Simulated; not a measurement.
# Angle-resolved view of the (100) face of ScSi2 (12-atom slab)

Aim: the bands that angle-resolved photoemission would see on the (100) face of ScSi2 (12-atom slab), and the vacuum level.

Method: DFT, PBEsol, plane-wave PAW, default files, scalar-relativistic.

**1. Set-up**

It takes space group P6/mmm (No. 191, hexagonal). The conventional cell has a = 3.660 Å, b = 3.660 Å, c = 3.870 Å, α = 90.00°, β = 90.00°, γ = 120.00°. Sc has 12 Si at 2.87 Å nearest. Si has 3 Si at 2.11 Å and 6 Sc at 2.87 Å nearest. Farther neighbours are not listed.

**2. The crystal that the slab is cut from**

The crystal itself, as given and without relaxation, is the reference for what the surface changes.

File input.yaml:

```yaml
crystal:
  lattice:
    - [3.66, 0.0, 0.0]
    - [-1.83, 3.1696529779, 0.0]
    - [0.0, 0.0, 3.87]
  atoms:
    - { symbol: Sc, position: [0.0, 0.0, 0.0] }
    - { symbol: Si, position: [0.6666666667, 0.3333333333, 0.5] }
    - { symbol: Si, position: [0.3333333333, 0.6666666667, 0.5] }
kpoints:
  mp_grid: { grid: [6, 6, 6] }
scf:
  occupations: { method: fermi_dirac, width: 0.05 }
  n_extra_bands: 4
hamiltonian:
  xc: pbesol
  pseudopotentials: { kind: paw }
output:
  forces: true
  stress: true
```

Launch:

```
$ dft run input.yaml --threads 4 --pin off --max-ram 8192MiB --backend cpu --events-out ev --progress --plain --runs-dir out
```

Numbers of over 12 decimals in the logs are rounded to 6 here.

The program printed:

```text
scf.n_extra_bands = 4 over 10 filled bands (N_el = 19.0): the run solves 14 bands
Engine: dft, x86_64-unknown-linux-gnu
Pseudopotentials: kind: paw
Pseudopotential: Sc, paw, valence charge 11, recommended cutoff 420 eV (normal), Sc.paw
Pseudopotential: Si, paw, valence charge 4, recommended cutoff 420 eV (normal), Si.paw
Functional definition: PBEsol
  exchange = pbesol_x
  correlation = pbesol_c
Crystal: 3 atoms, lattice volume = 44.896 Å³
Basis set: ecut = 420 eV, 877 PW (Γ), exchange–correlation on 50×50×54 points (8 copies of the dense FFT grid, shifted against one another)
Bands: 14, of which v1, the nominal top of the filled ones, is band 10 counted from 1 (9 counted from 0)
Symmetry: 24 space group operations
Space group: P6/mmm (ITA 191), of the structure as read, at distance tolerance 3.6e-5 Å
k-points: 28 of 216
Non-local potential: Sc, projectors of the file, l = 0: 3, l = 1: 2, l = 2: 3, l = 3: 1
Non-local potential: Si, projectors of the file, l = 0: 2, l = 1: 2, l = 2: 2
PAW form: soft (Blöchl's): semilocal exchange-correlation on the pseudo side does not see the compensation charge
PAW frozen core: Sc, regenerated for the run's functional, and the local potential with it (the file was generated under x = pbe(κ = 0.804, μ = 0.219515), c = pbe(β = 0.066725))
PAW frozen core: Si, regenerated for the run's functional, and the local potential with it (the file was generated under x = pbe(κ = 0.804, μ = 0.219515), c = pbe(β = 0.066725))
PAW one-centre angular grid: Sc, 590 points (default); XC on 64 Gauss nodes
PAW one-centre angular grid: Si, 110 points (default); XC on 64 Gauss nodes
Initial density: superposition of atomic densities (neutral atoms: chi_scale 0, normalization atom), corrected by the library's trained network
Initial wavefunctions: pseudopotential atomic-orbital guess
Functional: x = pbesol(κ = 0.804, μ = 0.123457), c = pbesol(β = 0.046)
SCF iter   1: F=—  HF=-3354.983394 eV  |F-HF|=—  |Δ(HF+E_count)|=         —  Δρ=2.67e-3  dr2=5.67e-3  ethr=1.77e-3  ⟨swp⟩=5.3  Hψ=2285  notcnv=0
preconditioner: auto → none  [insulator: Δε(μ)=0.175 eV  Ē_g=7.612 eV  σ=0.050 eV  W_gap=0.59  n_scr=8 (ndim 8)  ℏωp=18.4 eV  f_vac=0.000  D(μ)=1.80/eV (n_scr^D=20)  ε∞_Penn≈6.8]
SCF iter   2: F=—  HF=-3354.981760 eV  |F-HF|=—  |Δ(HF+E_count)|=   1.63e-3  Δρ=9.53e-4  dr2=2.06e-4  ethr=2.99e-5  ⟨swp⟩=2.7  Hψ=815  notcnv=0
SCF iter   3: F=—  HF=-3354.981784 eV  |F-HF|=—  |Δ(HF+E_count)|=   2.31e-5  Δρ=3.91e-4  dr2=3.39e-5  ethr=1.08e-6  ⟨swp⟩=1.1  Hψ=424  notcnv=0
SCF iter   4: F=—  HF=-3354.981760 eV  |F-HF|=—  |Δ(HF+E_count)|=   2.34e-5  Δρ=3.79e-5  dr2=2.34e-7  ethr=1.78e-7  ⟨swp⟩=1.7  Hψ=435  notcnv=0
iter 5 did not close the SCF: its close was put off for the readings that it lacked (scf_convergence_deferred on its scf_iter line)
SCF iter   5: F=-3354.981760 eV  HF=-3354.981760 eV  |F-HF|=2.06e-10  |Δ(HF+E_count)|=   1.38e-7  Δρ=4.69e-6  dr2=3.50e-9  ethr=1.23e-9  ⟨swp⟩=2.3  Hψ=601  notcnv=0
SCF iter   6: F=-3354.981760 eV  HF=-3354.981760 eV  |F-HF|=8.50e-11  |Δ(HF+E_count)|=  9.70e-10  Δρ=6.78e-7  dr2=1.51e-10  ethr=1.84e-11  ⟨swp⟩=1.4  Hψ=1154  notcnv=0
SCF 1 converged in 6 iterations: F = -3354.981760 eV  dr2 = 1.51e-10
  greatest PAW one-centre occupation: 0.998 electrons in one spin orbital (limit 2), on the Sc atom at site 0 (counted from 0), in its partial waves of l = 0
SCF converged after 6 iterations
Free energy (F): -3354.981760 eV
Harris-Foulkes:  -3354.981760 eV  (|F-HF|=8.50e-11)
Internal energy: -3354.967329 eV  (E = F + TS)
E sigma→0 (E₀):  -3354.974545 eV
Entropy (-TS):   -0.014431 eV (-4.810 meV/atom)
Fermi energy:    12.664003 eV
--- Per-component energies (eV) ---
  E_band       = -91.031649
  E_kinetic    = 356.783691
  E_local      = -843.001117  (includes V_loc(G=0)·N_el)
  E_nonlocal   = 139.158494
  E_hartree    = 304.861675
  E_xc         = -219.776384
  E_vxc        = -231.375758  (∫ρ·V_xc dr)
  E_paw        = -1931.180816  (= ΣΔE_a)
  E_vpaw       = -122.320650  (= ΣTr[D̂ρ^β])
  E_aug_tail   = 0.000020  (compensation charges beyond the density's cutoff)
  E_ewald      = -1162.005037
  E_core_change = 0.192146  (= ΣΔE_core)
  E_smearing   = -0.014431  (= −TS)
  E_closure    = -0.000000  (closes the sum)
  Σ components = -3354.981760   (vs F -3354.981760, Δ=0.00e0)
--- Forces (eV/Å), atoms counted from 1 ---
  atom   1  Sc     0.00000000     0.00000000     0.00000000
  atom   2  Si    -0.00000000    -0.00000000     0.00000000
  atom   3  Si    -0.00000000    -0.00000000     0.00000000
  max |Σ_I F_I| component: 3.24e-17 eV/Å
--- Stress (GPa, compression-positive) ---
       33.722526       0.000000       0.000000
       -0.000000      33.722526       0.000000
        0.000000       0.000000      -2.582216
  P = ⅓ Tr σ = 21.6209 GPa (216.209 kbar)
```

It took 0.99 s on 4 threads of AMD EPYC 9B45 (Zen 5), shared host; peak memory 0.39 GiB.

Numbers from this step:

```yaml
free_energy: -3354.9818 eV
energy_at_zero_smearing: -3354.9745 eV
smearing_term_ts: 0.01443 eV
fermi_energy: 12.66 eV
symmetry_operations: 24
pressure: 21.62 GPa
```

At this lattice the functional leaves a pressure of 21.6 GPa, which widens the bands against the functional's own equilibrium.

The run ends at a pressure of 21.62 GPa.

**3. Relaxation**

System of this step: ScSi2. The cell holds 12 atoms: 8 Si and 4 Sc. Its edges and angles: a = 3.660 Å, b = 3.870 Å, c = 25.622 Å, α = 90.0°, β = 90.0°, γ = 90.0°. It derives from ScSi2. How the cell was made: stoichiometric; both faces alike. Regions: L1, 1 atom (1 Si); L2, 1 atom (1 Sc); L3, 1 atom (1 Si); mid, 4 atoms (2 Sc and 2 Si); rest, 5 atoms (4 Si and 1 Sc). Vacuum lies along c.

The cut or typed positions aren't at rest, and spectra shift with geometry, so the relaxation comes first. 4 atoms are held to stand for the bulk.

File input.yaml:

```yaml
crystal:
  lattice:
    - [3.66, 0.0, 0.0]
    - [0.0, 3.87, 0.0]
    - [0.0, 0.0, 25.6220609189]
  atoms:
    - { symbol: Si, position: [0.5, 0.5, 0.726797933] }
    - { symbol: Sc, position: [0.0, 0.0, 0.685561945] }
    - { symbol: Si, position: [0.5, 0.5, 0.644325957] }
    - { symbol: Si, position: [0.0, 0.5, 0.60308997] }
    - { symbol: Sc, position: [0.5, 0.0, 0.561853982] }
    - { symbol: Si, position: [0.0, 0.5, 0.520617994] }
    - { symbol: Si, position: [0.5, 0.5, 0.479382006] }
    - { symbol: Sc, position: [0.0, 0.0, 0.438146018] }
    - { symbol: Si, position: [0.5, 0.5, 0.39691003] }
    - { symbol: Si, position: [0.0, 0.5, 0.355674043] }
    - { symbol: Sc, position: [0.5, 0.0, 0.314438055] }
    - { symbol: Si, position: [0.0, 0.5, 0.273202067] }
kpoints:
  mp_grid: { grid: [8, 8, 1] }
scf:
  occupations: { method: fermi_dirac, width: 0.05 }
  n_extra_bands: 11
hamiltonian:
  xc: pbesol
  pseudopotentials: { kind: paw }
output:
  forces: true
  write_potential: true
  volumetric_format: []
relax:
  f_tol: 0.03
  max_steps: 45
  constraints: [{ sites: [4, 5, 6, 7] }]
```

The program printed:

```text
[...]
Crystal: 12 atoms, lattice volume = 362.916 Å³
Basis set: ecut = 420 eV, 7085 PW (Γ), exchange–correlation on 50×54×360 points (8 copies of the dense FFT grid, shifted against one another)
Bands: 49, of which v1, the nominal top of the filled ones, is band 38 counted from 1 (37 counted from 0)
Symmetry: 8 space group operations
[...]
k-points: 25 of 64
[...]
SCF iter   1: F=—  HF=-13418.818472 eV  |F-HF|=—  |Δ(HF+E_count)|=         —  Δρ=3.62e-3  dr2=5.87e-1  ethr=1.77e-3  ⟨swp⟩=9.7  Hψ=6854  notcnv=0  defer=3
[...]
SCF iter   6: F=-13418.785446 eV  HF=-13418.785446 eV  |F-HF|=1.80e-7  |Δ(HF+E_count)|=   1.39e-7  Δρ=8.26e-6  dr2=4.22e-7  ethr=5.49e-9  ⟨swp⟩=11.5  Hψ=11072  notcnv=0
SCF 1 converged in 6 iterations: F = -13418.785446 eV  dr2 = 4.22e-7
[...]
relax step   1: F+E_penalty+E_count = -13418.78544620 eV  Δ(F+E_penalty+E_count) = +0.000e0 eV  max|allowed force component| = 2.672e0 eV/Å  Δτ_max = 0.0000 Å  (6 SCF iters, dr2 threshold 2.25e-5 eV, accepted)
[...]
iter 1 solved again at ethr=3.56e-4 eV; its pass at ethr=3.10e-3 eV (dr2=2.70e-1 eV) is discarded
[...]
SCF iter   5: F=-13419.725981 eV  HF=-13419.725984 eV  |F-HF|=2.28e-6  |Δ(HF+E_count)|=   2.07e-5  Δρ=3.62e-5  dr2=5.46e-6  ethr=1.32e-7  ⟨swp⟩=13.0  Hψ=12512  notcnv=0
SCF 2 converged in 5 iterations: F = -13419.725981 eV  dr2 = 5.46e-6
  Residual-converged pass: ⟨swp⟩=1.1  Hψ=1327  notcnv=0  max |occ|·‖R‖ = 7.0e-9 eV (tolerance 1.0e-8 eV)  dr2=5.46e-6  dr2_onsite=3.82e-7  max |Δocc| = 1.5e-10
relax step   2: F+E_penalty+E_count = -13419.72598144 eV  Δ(F+E_penalty+E_count) = -9.405e-1 eV  max|allowed force component| = 1.273e0 eV/Å  Δτ_max = 0.1928 Å  (5 SCF iters, dr2 threshold 1.00e-4 eV, accepted)
[...]
SCF iter   5: F=-13420.303667 eV  HF=-13420.303692 eV  |F-HF|=2.48e-5  |Δ(HF+E_count)|=   7.42e-5  Δρ=4.71e-5  dr2=3.02e-5  ethr=1.32e-7  ⟨swp⟩=13.4  Hψ=12575  notcnv=0
SCF 3 converged in 5 iterations: F = -13420.303667 eV  dr2 = 3.02e-5
[...]
relax step   3: F+E_penalty+E_count = -13420.30366707 eV  Δ(F+E_penalty+E_count) = -5.777e-1 eV  max|allowed force component| = 5.236e-1 eV/Å  Δτ_max = 0.1999 Å  (5 SCF iters, dr2 threshold 1.00e-4 eV, accepted)
[...]
relax step   4: F+E_penalty+E_count = -13420.52035962 eV  Δ(F+E_penalty+E_count) = -2.167e-1 eV  max|allowed force component| = 1.445e-1 eV/Å  Δτ_max = 0.1868 Å  (5 SCF iters, dr2 threshold 4.64e-5 eV, accepted)
[...]
relax step   5: F+E_penalty+E_count = -13420.53188658 eV  Δ(F+E_penalty+E_count) = -1.153e-2 eV  max|allowed force component| = 6.014e-2 eV/Å  Δτ_max = 0.0551 Å  (5 SCF iters, dr2 threshold 1.59e-6 eV, accepted)
SCF iter   1: F=—  HF=-13420.532853 eV  |F-HF|=—  |Δ(HF+E_count)|=         —  Δρ=3.08e-4  dr2=1.69e-3  ethr=8.63e-6  ⟨swp⟩=3.0  Hψ=2453  notcnv=0  defer=32
[...]
SCF iter   6: F=-13420.532232 eV  HF=-13420.532232 eV  |F-HF|=2.78e-8  |Δ(HF+E_count)|=   3.39e-8  Δρ=1.47e-6  dr2=4.10e-8  ethr=1.32e-10  ⟨swp⟩=12.2  Hψ=9748  notcnv=0
SCF 6 converged in 6 iterations: F = -13420.532232 eV  dr2 = 4.10e-8
relax step   6: F+E_penalty+E_count = -13420.53223194 eV  Δ(F+E_penalty+E_count) = -3.454e-4 eV  max|allowed force component| = 7.203e-3 eV/Å  Δτ_max = 0.0078 Å  (6 SCF iters, accepted)
NSCF: frozen V_eff on 25 k-points
the search or the solves at the SCF's close seem to have found levels that the self-consistency loop had missed (the run counts 1). By its estimate they hold under 1e-12 electrons; where the run keeps them, the occupations were computed again with them
WARN: The output density's exchange-correlation potential varies sharply where the density is thin. Do not read a vacuum level from v_tot or v_xc, or from such a field of the output density. On a cell that repeats whose density bears no net charge and no dipole along the vacuum's axis use v_es (v_loc + v_h of the components); under efield.dipole_correction with no amplitude use v_es + v_field, which holds any externa [...]
SCF converged after 6 iterations
Free energy (F): -13420.532232 eV
[...]
Internal energy: -13420.472396 eV  (E = F + TS)
E sigma→0 (E₀):  -13420.502314 eV
Entropy (-TS):   -0.059836 eV (-4.986 meV/atom)
Fermi energy:    3.995220 eV
[...]
--- Forces (eV/Å), atoms counted from 1 ---
  atom   1  Si     0.00000000     0.00000000    -0.00361275
  atom   2  Sc     0.00000000     0.00000000    -0.00220083
  atom   3  Si     0.00000000     0.00000000     0.00333506
  atom   4  Si     0.00000000     0.00000000     0.00720311
  atom   5  Sc     0.00000000     0.00000000     0.37967419
  atom   6  Si     0.00000000     0.00000000     2.13308310
  atom   7  Si     0.00000000     0.00000000    -2.13308310
  atom   8  Sc     0.00000000     0.00000000    -0.37967419
  atom   9  Si     0.00000000     0.00000000    -0.00720311
  atom  10  Si     0.00000000     0.00000000    -0.00333506
  atom  11  Sc     0.00000000     0.00000000     0.00220083
  atom  12  Si     0.00000000     0.00000000     0.00361275
  max |Σ_I F_I| component: 8.93e-17 eV/Å
--- Band table (eV; the first three rows and the last of 25) ---
  k-point 0: bands = [... 34 lower, 2.8560, 4.0892, 4.1048, 4.5881, 4.7833, 4.7870, 4.8897, 5.0682, ... 7 higher]
  k-point 1: bands = [... 34 lower, 3.1776, 3.7045, 3.7991, 4.2862, 4.3661, 4.4000, 4.8453, 4.8625, ... 7 higher]
  k-point 2: bands = [... 34 lower, 3.2630, 3.3953, 3.7324, 3.9340, 4.0070, 4.5518, 4.6539, 4.7723, ... 7 higher]
  k-point 24: bands = [... 34 lower, 1.7236, 1.7236, 2.1908, 2.1908, 4.2058, 4.2058, 5.4155, 5.4155, ... 7 higher]
--- Relaxed structure (6 steps of the walk, 6 accepted, 0 SCFs on fresh bases) ---
  F+E_penalty+E_count = -13420.53223194 eV   max|allowed force component| = 7.203e-3 eV/Å
  atoms:
    - { symbol: Si, position: [0.500000, 0.500000, 0.751596] }
    - { symbol: Sc, position: [0, 0.0, 0.698235] }
    - { symbol: Si, position: [0.500000, 0.500000, 0.663150] }
    - { symbol: Si, position: [0, 0.500000, 0.609881] }
    - { symbol: Sc, position: [0.500000, 0.0, 0.561853982] }
    - { symbol: Si, position: [0.0, 0.500000, 0.520617994] }
    - { symbol: Si, position: [0.500000, 0.500000, 0.479382] }
    - { symbol: Sc, position: [0.0, 0.0, 0.438146018] }
    - { symbol: Si, position: [0.500000, 0.500000, 0.390119] }
    - { symbol: Si, position: [0, 0.500000, 0.336850] }
    - { symbol: Sc, position: [0.500000, 0.0, 0.301765] }
    - { symbol: Si, position: [0, 0.500000, 0.248404] }
```

The job ended after 14 s (4 threads; peak memory 1.1 GiB; 54 s of CPU time).

Relaxation path:

```tsv
step	energy less that of the first step (eV)	largest force component (eV/Å)
1	0.0000	2.6719
2	-0.9405	1.2727
3	-1.5182	0.5236
4	-1.7349	0.1445
5	-1.7464	0.0601
6	-1.7468	0.0072
```

Forces are held to the 8 operations that the run works with; a distortion that breaks them can't arise in this run.

The atoms that moved most (Å):

```tsv
atom	dx	dy	dz	length
Si12	0.000	0.000	-0.635	0.635
Si1	0.000	0.000	0.635	0.635
Si3	0.000	0.000	0.482	0.482
Si10	0.000	0.000	-0.482	0.482
Sc11	0.000	0.000	-0.325	0.325
Sc2	0.000	0.000	0.325	0.325
Si9	0.000	0.000	-0.174	0.174
Si4	0.000	0.000	0.174	0.174
```

This step gave:

| Quantity | Value |
| --- | --- |
| free energy | -13420.5322 eV |
| energy at zero smearing | -13420.5023 eV |
| smearing term TS | 0.05984 eV |
| Fermi energy | 3.995 eV |
| symmetry operations | 8 |
| work function, upper face | 4.579 eV |
| work function, lower face | 4.579 eV |

Moves this large partly reflect the lattice, which isn't this functional's own: the parent crystal stands at 21.6 GPa.

(Part 1 of 3 ends here.)

[Logs are printed without paths, hosts, clocks, repeated set-up lines and the standing remarks that a program may print on its own settings, such as how far it seeks lower states.]

[Hosts, paths, dates, database ids (printed as entryN), source tags and the programs' standing remarks are cut or masked in the printed files.]

[Maps of the electrostatic potential energy from the program leave out the sawtooth potential of an applied field or a dipole correction, so their vacuum need not be flat; work functions include it.]
